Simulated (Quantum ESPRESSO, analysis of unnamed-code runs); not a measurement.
## AlP (F-43m):H_i (+1), modes by finite differences (Quantum ESPRESSO)

Aim: the highest vibrational modes at H_i in AlP (F-43m), charge +1, from forces under small displacements. Model: a cell of 54 host atoms with 1 H put in.

Calculated with Quantum ESPRESSO 7.5; Quantum ESPRESSO plane-wave DFT, PBE, JTH 2.0 PBE potentials; relaxation and finite-displacement force constants of a defect supercell.

**1. Set-up**

The cell holds 55 atoms: 27 Al, 27 P and 1 H. Its edges and angles: a = 11.682 Å, b = 11.682 Å, c = 11.682 Å, α = 60.0°, β = 60.0°, γ = 60.0°. It derives from AlP. Nearest the centre at fractional (0.375, 0.375, 0.542): H55 at 0.03 Å, Al29 at 1.18 Å, P28 at 1.19 Å, Al33 at 2.98 Å, Al27 at 2.99 Å, P12 at 3.00 Å, Al45 at 3.01 Å, P30 at 3.01 Å. The cell carries charge +1.

The host's cell was relaxed beforehand at this level; the supercell's shortest repeat is 11.7 Å, and it is sampled at the zone centre.

**2. Relaxation**

Harmonic modes want a structure without forces; the start is slightly displaced and has no symmetry.

pw.in reads:

```
&CONTROL
  calculation = 'relax'
  prefix = 'pwscf'
  outdir = './tmp'
  pseudo_dir = './pseudo'
  tprnfor = .true.
  disk_io = 'low'
  nstep = 90
  forc_conv_thr = 0.00047
  etot_conv_thr = 0.0001
/
&SYSTEM
  ibrav = 0
  nat = 55
  ntyp = 3
  ecutwfc = 40
  ecutrho = 240
  nbnd = 116
  occupations = 'smearing'
  smearing = 'fd'
  degauss = 0.00073499
  tot_charge = 1
  nosym = .true.
/
&ELECTRONS
  conv_thr = 6d-08
  electron_maxstep = 100
  mixing_beta = 0.5
/
&IONS
  ion_dynamics = 'bfgs'
/
ATOMIC_SPECIES
Al    26.9815 Al.GGA_PBE-JTH.UPF
P     30.9738 P.GGA_PBE-JTH.UPF
H      1.0080 H.GGA_PBE-JTH.UPF
CELL_PARAMETERS angstrom
   0.0000000000    8.2606386929    8.2606386929
   8.2606386929    0.0000000000    8.2606386929
   8.2606386929    8.2606386929    0.0000000000
ATOMIC_POSITIONS crystal
Al     0.0000212249   -0.0005190155    0.0005212492
P      0.0828287790    0.0820372160    0.0830122782
Al     0.0007153186   -0.0016090870    0.3350516315
P      0.0846654373    0.0826492791    0.4162240376
Al    -0.0009670567    0.0009139400    0.6659441421
P      0.0810661356    0.0847695740    0.7498263189
Al    -0.0011167872    0.3311058239   -0.0012248073
P      0.0826423235    0.4178502492    0.0817228629
Al    -0.0025970526    0.3313603524    0.3355909492
P      0.0838812640    0.4163244870    0.4160306661
Al     0.0000670621    0.3314894370    0.6657320810
P      0.0842977272    0.4142359189    0.7509620286
Al     0.0003026199    0.6653043216    0.0013032908
P      0.0835929512    0.7498561997    0.0832743007
Al     0.0024150852    0.6667189877    0.3310565066
P      0.0856266318    0.7479234293    0.4159338698
Al     0.0030906932    0.6649601153    0.6672084103
P      0.0850134347    0.7493670748    0.7484552082
Al     0.3340643680   -0.0008518195    0.0005090213
P      0.4167534754    0.0820196299    0.0858586518
Al     0.3328438030    0.0007206294    0.3329815711
P      0.4170404546    0.0826032848    0.4152409596
Al     0.3323554401   -0.0014254218    0.6697241001
P      0.4161665171    0.0802155669    0.7516748228
Al     0.3348067950    0.3341424100   -0.0016501192
P      0.4154090219    0.4172550365    0.0839968108
Al     0.3345551213    0.3313343205    0.3348780313
P      0.4171528570    0.4159611765    0.4168207218
Al     0.3324905071    0.3341552384    0.6654865250
P      0.4187211060    0.4157981317    0.7500630624
Al     0.3336535160    0.6657293352    0.0008934905
P      0.4162361822    0.7514898136    0.0837540131
Al     0.3332873646    0.6636471265    0.3340088177
P      0.4174210797    0.7476114622    0.4153593723
Al     0.3344673080    0.6640224156    0.6696088114
P      0.4178672647    0.7496946354    0.7491723828
Al     0.6672776412    0.0006645859   -0.0009849111
P      0.7485175800    0.0846719727    0.0829387632
Al     0.6659131544    0.0012253386    0.3321720700
P      0.7518365127    0.0818468164    0.4165952717
Al     0.6659412887    0.0005100014    0.6663188315
P      0.7511159960    0.0828761964    0.7468295488
Al     0.6677825723    0.3290467955    0.0004214002
P      0.7492525598    0.4188286302    0.0825454860
Al     0.6662865774    0.3359816772    0.3309227759
P      0.7483826054    0.4177866731    0.4181645701
Al     0.6669238817    0.3350709763    0.6646387308
P      0.7497261759    0.4154999912    0.7501808705
Al     0.6672163372    0.6683996332   -0.0028698152
P      0.7510289765    0.7489952188    0.0840583161
Al     0.6664918804    0.6658241628    0.3329149113
P      0.7493797565    0.7500756336    0.4166054855
Al     0.6686875028    0.6676493347    0.6631807272
P      0.7499586585    0.7506538722    0.7481272756
H      0.3722128502    0.3774085075    0.5418138740
K_POINTS gamma
```

Launch:

```sh
> OMP_NUM_THREADS=1 mpirun -n 4 pw.x -in pw.in > pw.out
```

The program printed:

```text
[shortened: banners, details of potentials and solvers, and blank lines are left out]
     file Al.GGA_PBE-JTH.UPF: wavefunction(s)  3S 0S 3P 0P renormalized
     file P.GGA_PBE-JTH.UPF: wavefunction(s)  0S 0P renormalized
     file H.GGA_PBE-JTH.UPF: wavefunction(s)  1S 0S 0P renormalized
     gamma-point specific algorithms are used
     bravais-lattice index     =            0
     lattice parameter (alat)  =      22.0764  a.u.
     unit-cell volume          =    7607.9470 (a.u.)^3
     number of atoms/cell      =           55
     number of atomic types    =            3
     number of electrons       =       216.00
     number of Kohn-Sham states=          116
     kinetic-energy cutoff     =      40.0000  Ry
     charge density cutoff     =     240.0000  Ry
     scf convergence threshold =      6.0E-08
     mixing beta               =       0.5000
     number of iterations used =            8  plain     mixing
     energy convergence thresh.=      1.0E-04
     force convergence thresh. =      4.7E-04
     Exchange-correlation= SLA PW PBX PBC
                           (   1   4   3   4   0   0   0)
     nstep                     =           90
     crystal axes: (cart. coord. in units of alat)
               a(1) = (   0.000000   0.707107   0.707107 )
               a(2) = (   0.707107   0.000000   0.707107 )
               a(3) = (   0.707107   0.707107   0.000000 )
     PseudoPot. # 1 for Al read from file:
     Al.GGA_PBE-JTH.UPF
     Pseudo is Projector augmented-wave + core cor, Zval =  3.0
     Shape of augmentation charge: SINC**2
     PseudoPot. # 2 for P  read from file:
     P.GGA_PBE-JTH.UPF
     Pseudo is Projector augmented-wave + core cor, Zval =  5.0
     Shape of augmentation charge: SINC**2
     PseudoPot. # 3 for H  read from file:
     H.GGA_PBE-JTH.UPF
     Pseudo is Projector augmented-wave + core cor, Zval =  1.0
     Shape of augmentation charge: SINC**2
     atomic species   valence    mass     pseudopotential
     Al                3.00    26.98150     Al( 1.00)
     P                 5.00    30.97380     P ( 1.00)
     H                 1.00     1.00800     H ( 1.00)
     No symmetry found
     site n.     atom                  positions (alat units)
         1        Al     tau(   1) = (   0.0000016   0.0003836  -0.0003520  )
         2        P      tau(   2) = (   0.1167076   0.1172673   0.1165779  )
         3        Al     tau(   3) = (   0.2357795   0.2374231  -0.0006320  )
         4        P      tau(   4) = (   0.3527567   0.3541823   0.1183094  )
[...]
number of k points=     1  Fermi-Dirac smearing, width (Ry)=  0.0007
                       cart. coord. in units 2pi/alat
        k(    1) = (   0.0000000   0.0000000   0.0000000), wk =   2.0000000
     Dense  grid:   238845 G-vectors     FFT dimensions: ( 120, 120, 120)
     Smooth grid:   130126 G-vectors     FFT dimensions: (  90,  90,  90)
     Check: negative core charge=   -0.000002
     starting charge     216.9339, renormalised to     216.0000
     Checking if some PAW data can be deallocated...
     Self-consistent Calculation
     iteration #  1     ecut=    40.00 Ry     beta= 0.50
     total energy              =   -2569.59273842 Ry
     estimated scf accuracy    <       3.21812900 Ry
     iteration #  2     ecut=    40.00 Ry     beta= 0.50
     total energy              =   -2569.42794388 Ry
     estimated scf accuracy    <       0.37357566 Ry
     iteration #  3     ecut=    40.00 Ry     beta= 0.50
     total energy              =   -2569.12670596 Ry
     estimated scf accuracy    <       0.13364207 Ry
[...]
[... 130 further cycles ...]
[...]
estimated scf accuracy    <       0.00000003 Ry
     iteration #  5     ecut=    40.00 Ry     beta= 0.50
     total energy              =   -2569.31387138 Ry
     estimated scf accuracy    <          1.7E-09 Ry
     iteration #  6     ecut=    40.00 Ry     beta= 0.50
     total energy              =   -2569.31387138 Ry
     estimated scf accuracy    <          6.0E-10 Ry
     iteration #  7     ecut=    40.00 Ry     beta= 0.50
     End of self-consistent calculation
          k = 0.0000 0.0000 0.0000 ( 16324 PWs)   bands (ev):
    -6.6061  -6.0586  -5.5178  -5.4403  -5.4387  -5.3814  -5.3775  -5.3769
    -5.3493  -5.1498  -5.0382  -5.0371  -5.0254  -4.9972  -4.9970  -4.6073
    -4.4385  -4.4379  -4.3362  -4.3308  -4.3302  -4.3274  -4.3143  -4.3137
    -4.2912  -4.2907  -4.2886  -0.9298  -0.1126  -0.0780  -0.0764   0.0216
[...]
the Fermi energy is     5.7905 ev
!    total energy              =   -2569.31387138 Ry
     total all-electron energy =     -2569.313871 Ry
     estimated scf accuracy    <          9.9E-11 Ry
     smearing contrib. (-TS)   =       0.00000000 Ry
     internal energy E=F+TS    =   -2569.31387138 Ry
     The total energy is F=E-TS. E is the sum of the following terms:
     one-electron contribution =     104.40626736 Ry
     hartree contribution      =      52.84037827 Ry
     xc contribution           =    -172.45802461 Ry
     ewald contribution        =    -467.34168213 Ry
     one-center paw contrib.   =   -2086.76081027 Ry
     convergence has been achieved in   7 iterations
     Forces acting on atoms (cartesian axes, Ry/au):
     atom    1 type  1   force =     0.00011244    0.00007104   -0.00014439
     atom    2 type  2   force =     0.00015758    0.00033291    0.00014658
     atom    3 type  1   force =     0.00007407    0.00023455    0.00051612
     atom    4 type  2   force =     0.00030053    0.00027960   -0.00018410
[...]
Total force =     0.002230     Total SCF correction =     0.000017
     Energy error            =      1.0E-05 Ry
     Gradient error          =      5.2E-04 Ry/Bohr
     number of scf cycles    =  19
     number of bfgs steps    =  18
     energy             old  =   -2569.3138613108 Ry
     energy             new  =   -2569.3138713787 Ry
     CASE: energy            _new < energy            _old
     new trust radius        =       0.0032684484 bohr
     new conv_thr            =       0.0000000006 Ry
ATOMIC_POSITIONS (crystal)
Al              -0.0005717439       -0.0012057895        0.0013033238
P                0.0827410211        0.0821586203        0.0847069559
Al              -0.0003829286       -0.0009972344        0.3346462302
P                0.0833098705        0.0824811171        0.4171520744
[...]
Check: negative core charge=   -0.000002
     Self-consistent Calculation
     iteration #  1     ecut=    40.00 Ry     beta= 0.50
     total energy              =   -2569.31388017 Ry
     estimated scf accuracy    <       0.00000343 Ry
     iteration #  2     ecut=    40.00 Ry     beta= 0.50
     total energy              =   -2569.31388054 Ry
     estimated scf accuracy    <       0.00000066 Ry
     iteration #  3     ecut=    40.00 Ry     beta= 0.50
     total energy              =   -2569.31388062 Ry
     estimated scf accuracy    <       0.00000020 Ry
     iteration #  4     ecut=    40.00 Ry     beta= 0.50
     total energy              =   -2569.31388065 Ry
     estimated scf accuracy    <       0.00000002 Ry
     iteration #  5     ecut=    40.00 Ry     beta= 0.50
     total energy              =   -2569.31388066 Ry
     estimated scf accuracy    <          1.5E-09 Ry
     iteration #  6     ecut=    40.00 Ry     beta= 0.50
     End of self-consistent calculation
          k = 0.0000 0.0000 0.0000 ( 16324 PWs)   bands (ev):
    -6.6057  -6.0588  -5.5174  -5.4398  -5.4382  -5.3811  -5.3770  -5.3765
    -5.3509  -5.1502  -5.0377  -5.0363  -5.0263  -4.9973  -4.9969  -4.6077
    -4.4376  -4.4369  -4.3352  -4.3307  -4.3301  -4.3291  -4.3144  -4.3139
    -4.2917  -4.2915  -4.2895  -0.9301  -0.1122  -0.0768  -0.0752   0.0215
[...]
the Fermi energy is     5.7908 ev
!    total energy              =   -2569.31388066 Ry
     total all-electron energy =     -2569.313881 Ry
     estimated scf accuracy    <          2.7E-10 Ry
     smearing contrib. (-TS)   =       0.00000000 Ry
     internal energy E=F+TS    =   -2569.31388066 Ry
     The total energy is F=E-TS. E is the sum of the following terms:
     one-electron contribution =     104.40738838 Ry
     hartree contribution      =      52.83974476 Ry
     xc contribution           =    -172.45798502 Ry
     ewald contribution        =    -467.34226004 Ry
     one-center paw contrib.   =   -2086.76076874 Ry
     convergence has been achieved in   6 iterations
     Forces acting on atoms (cartesian axes, Ry/au):
     atom    1 type  1   force =     0.00005978    0.00011661   -0.00010028
     atom    2 type  2   force =     0.00011278    0.00029358    0.00013067
     atom    3 type  1   force =     0.00000481    0.00014648    0.00022655
     atom    4 type  2   force =     0.00020718    0.00022411   -0.00013244
[...]
Total force =     0.002050     Total SCF correction =     0.000027
     Energy error            =      9.3E-06 Ry
     Gradient error          =      3.9E-04 Ry/Bohr
     bfgs converged in  20 scf cycles and  19 bfgs steps
     (criteria: energy <  1.0E-04 Ry, force <  4.7E-04 Ry/Bohr)
     End of BFGS Geometry Optimization
     Final energy             =   -2569.3138806578 Ry
Begin final coordinates
ATOMIC_POSITIONS (crystal)
Al              -0.0005717439       -0.0012057895        0.0013033238
P                0.0827410211        0.0821586203        0.0847069559
Al              -0.0003829286       -0.0009972344        0.3346462302
P                0.0833098705        0.0824811171        0.4171520744
[...]
End final coordinates
   JOB DONE.
```

Run time: 6.1 min. Hardware: 4 MPI ranks of Arm Neoverse V2, shared host; peak memory 0.89 GiB.

The steps of the relaxation:

```tsv
step	energy less that of the first step (eV)
0	0.0000
1	-3.2839
2	-3.9894
3	-4.1955
4	-4.3369
5	-4.3759
6	-4.3858
7	-4.3918
8	-4.3943
9	-4.3959
10	-4.3975
11	-4.3990
12	-4.4003
13	-4.4012
14	-4.4020
15	-4.4025
16	-4.4027
17	-4.4029
18	-4.4030
19	-4.4031
```

The atoms that moved most (Å):

```tsv
atom	dx	dy	dz	length
Al29	0.313	0.338	-0.322	0.562
P28	-0.227	-0.241	0.231	0.403
H55	-0.087	-0.105	0.106	0.173
Al33	0.050	-0.094	0.114	0.156
Al27	-0.084	-0.107	-0.036	0.140
Al45	-0.087	0.062	0.059	0.122
Al7	0.050	0.039	-0.001	0.064
P32	-0.051	-0.029	0.020	0.062
```

From the first step to the last the energy fell by 4.403 eV, and the largest move was 0.56 Å (Al29).

**3. Displaced atoms**

Forces at +u and −u give one row of force constants by a central difference; the threshold is tighter, since small differences of forces are read.

6 atoms, the light atom and those nearest to it (Al27, P28, Al29, Al33, Al45 and H55) are moved by ±0.015 Å along x, y and z, one at a time: 36 runs. The first:

pw.in reads:

```
&CONTROL
  calculation = 'scf'
  prefix = 'pwscf'
  outdir = './tmp'
  pseudo_dir = './pseudo'
  tprnfor = .true.
  disk_io = 'low'
/
&SYSTEM
  ibrav = 0
  nat = 55
  ntyp = 3
  ecutwfc = 40
  ecutrho = 240
  nbnd = 116
  occupations = 'smearing'
  smearing = 'fd'
  degauss = 0.00073499
  tot_charge = 1
  nosym = .true.
/
&ELECTRONS
  conv_thr = 1d-09
  electron_maxstep = 100
  mixing_beta = 0.5
  startingpot = 'file'
  startingwfc = 'file'
/
ATOMIC_SPECIES
Al    26.9815 Al.GGA_PBE-JTH.UPF
P     30.9738 P.GGA_PBE-JTH.UPF
H      1.0080 H.GGA_PBE-JTH.UPF
CELL_PARAMETERS angstrom
   0.0000000000    8.2606386929    8.2606386929
   8.2606386929    0.0000000000    8.2606386929
   8.2606386929    8.2606386929    0.0000000000
ATOMIC_POSITIONS crystal
Al    -0.0005717439   -0.0012057895    0.0013033238
P      0.0827410211    0.0821586203    0.0847069559
[... 9 atom lines left out ...]
P      0.0779651616    0.4169326341    0.7536185860
[... 11 atom lines left out ...]
P      0.4182231509    0.0770015197    0.7532139799
[... 3 atom lines left out ...]
P      0.4302773603    0.4307574922    0.3745655968
Al     0.3144957310    0.3131655131    0.7244151051
P      0.4179674811    0.4169900527    0.7535261397
[... 24 atom lines left out ...]
H      0.3774910040    0.3849419575    0.5237830155
K_POINTS gamma
```

The program printed:

```text
[shortened: banners, details of potentials and solvers, and blank lines are left out]
[banner, memory and clock lines left out]
     file Al.GGA_PBE-JTH.UPF: wavefunction(s)  3S 0S 3P 0P renormalized
     file P.GGA_PBE-JTH.UPF: wavefunction(s)  0S 0P renormalized
     file H.GGA_PBE-JTH.UPF: wavefunction(s)  1S 0S 0P renormalized
     gamma-point specific algorithms are used
     bravais-lattice index     =            0
     lattice parameter (alat)  =      22.0764  a.u.
     unit-cell volume          =    7607.9470 (a.u.)^3
     number of atoms/cell      =           55
     number of atomic types    =            3
     number of electrons       =       216.00
     number of Kohn-Sham states=          116
     kinetic-energy cutoff     =      40.0000  Ry
     charge density cutoff     =     240.0000  Ry
     scf convergence threshold =      1.0E-09
     mixing beta               =       0.5000
     number of iterations used =            8  plain     mixing
[...]
./tmp/pwscf.save/charge-density
     Checking if some PAW data can be deallocated...
     Self-consistent Calculation
     iteration #  1     ecut=    40.00 Ry     beta= 0.50
     total energy              =   -2569.31344168 Ry
     estimated scf accuracy    <       0.00096000 Ry
     iteration #  2     ecut=    40.00 Ry     beta= 0.50
[...]
total energy              =   -2569.31378303 Ry
     estimated scf accuracy    <          1.1E-09 Ry
     iteration #  9     ecut=    40.00 Ry     beta= 0.50
[...]
k = 0.0000 0.0000 0.0000 ( 16324 PWs)   bands (ev):
    -6.6101  -6.0669  -5.5177  -5.4404  -5.4367  -5.3802  -5.3774  -5.3742
[...]
the Fermi energy is     5.7900 ev
!    total energy              =   -2569.31378303 Ry
[...]
estimated scf accuracy    <          1.2E-10 Ry
[...]
convergence has been achieved in   9 iterations
     Forces acting on atoms (cartesian axes, Ry/au):
     atom    1 type  1   force =     0.00012378    0.00005611   -0.00015996
[...]
Total force =     0.008269     Total SCF correction =     0.000017
```

Run time: 22 s. Hardware: 4 MPI ranks; peak memory 0.71 GiB.

Force on H55 when it is itself moved (eV/Å):

```tsv
move	Fx	Fy	Fz
−x	0.1009	0.0915	-0.0930
+x	-0.1178	-0.1073	0.1088
−y	0.0918	0.0898	-0.0878
+y	-0.1069	-0.1089	0.1045
−z	-0.1083	-0.1044	0.1118
+z	0.0935	0.0880	-0.0928
```

The 36 runs took 12 min together.

**4. The modes**

The force constants among the moved atoms are symmetrised, corrected on the diagonal by the sum over all atoms, weighted by the masses and diagonalised.

Frequencies (cm⁻¹): 132, 137, 170, 237, 249, 265, 328, 338, 339, 358, 359, 361, 367, 381, 382, 444, 445, 2357.

The highest, neighbours within 1.3 cm⁻¹ together:

```tsv
mode (cm⁻¹)	modes	mostly on	share
2357	1	H55	0.98
445	2	P28 and 4 Al	0.79
382	1	Al29	0.70
381	1	Al29	0.73
367	1	3 Al atoms	0.97
361	1	4 Al atoms	0.90
358	2	4 Al atoms	0.92
338	2	4 Al atoms	0.96
```

With one mass changed (modes that lie mostly on that atom and can be followed):

```tsv
atom	new mass (u)	mode (cm⁻¹)	with the new mass (cm⁻¹)	old over new
H55	2.014	2357	1688	1.396
```

**5. What came out**

| Property | Result |
| --- | --- |
| atoms displaced | 6 |
| highest modes | 2357, 445 (2 modes), 382, 381 cm⁻¹ |
| highest mode lies on | H55, share 0.98 |

What this shows: The highest mode lies at 2357 cm⁻¹, with a share of 0.98 on H55. In the relaxed cell the nearest neighbours of H55 are P28 at 1.42 Å, Al29 at 1.91 Å and Al33 at 2.99 Å. A mass of 2.01 u on H55 moves the 2357 cm⁻¹ mode to 1688 cm⁻¹, a ratio of 1.396 against 1.414 for the atom alone on a fixed wall. The host's spectrum isn't part of this session; modes inside it are discrete here only because the other atoms are held. The runs told in this session's steps took 18 min of wall time together, on 4 MPI ranks. Limits: harmonic modes at zero temperature, one cell at the zone centre, and PBE's own bond lengths, which move frequencies by a few per cent; hydrogen in a bridge or a short hydrogen bond is strongly anharmonic, and modes on the outer displaced atoms depend on the cut.

[Logs are printed without paths, hosts, clocks, repeated set-up lines and the standing remarks that a program may print on its own settings, such as how far it seeks lower states.]

[Hosts, paths, dates, database ids (printed as entryN), source tags and the programs' standing remarks are cut or masked in the printed files.]
